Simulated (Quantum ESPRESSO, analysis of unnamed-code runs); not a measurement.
Records of electronic-structure calculations. Some values are withheld and marked by numbers in brackets.

### AlN (P6_3mc):C_N (−1), modes by finite differences (Quantum ESPRESSO)

The cell holds 72 atoms: 36 Al, 35 N and 1 C. Its edges and angles: a = 9.397 Å, b = 9.397 Å, c = 10.048 Å, α = 90.0°, β = 90.0°, γ = 120.0°. It derives from AlN. Nearest the centre at fractional (0.556, 0.444, 0.440): C35 at 0.03 Å, Al33 at 1.90 Å, Al58 at 1.90 Å, Al26 at 1.90 Å, Al34 at 1.91 Å, Al37 at 3.04 Å, N60 at 3.13 Å, N28 at 3.13 Å. The cell carries charge −1.

| Item | Value |
| --- | --- |
| method | Quantum ESPRESSO plane-wave DFT, PBE, GBRV 1.5 PBE potentials; relaxation of all atoms of a defect supercell at fixed charge in a uniform background (and 2 further levels or steps) |
| program | Quantum ESPRESSO 7.5 and analysis of the unnamed code runs 0.2.0 |
| settings of one run | cutoff 612.256 eV, 152 bands, valence C: 4.0, N: 5.0, Al: 3.0 e, potential kinds C: us, N: us, Al: us |
| cost | 31 runs, 12 min in all on 4 MPI ranks of Intel Xeon Platinum 8559C (Emerald Rapids), shared host (the runs of this entry) |
| notes | The cell carries charge −1 in a uniform background. The program’s warnings: negative rho. Limits: harmonic modes at zero temperature, one cell at the zone centre, and PBE’s own bond lengths, which move frequencies by a few per cent; hydrogen in a bridge or a short hydrogen bond is strongly anharmonic, and modes on the outer displaced atoms depend on the cut. |
| atoms displaced | 5 |
| highest modes | [1] |
| highest mode lies on | [2] |

Fill in the bracketed values.

[1] highest modes (Al36CN35 (C_N)): 829 (2 modes), 757, 545, 453 (2 modes) cm⁻¹. The highest mode lies at 829 cm⁻¹, with a share of 0.80 on C35.
[2] highest mode lies on (Al36CN35 (C_N)): C35, share 0.80. The highest mode lies at 829 cm⁻¹, with a share of 0.80 on C35.

[Hosts, paths, dates, database ids (printed as entryN), source tags and the programs' standing remarks are cut or masked in the printed files.]
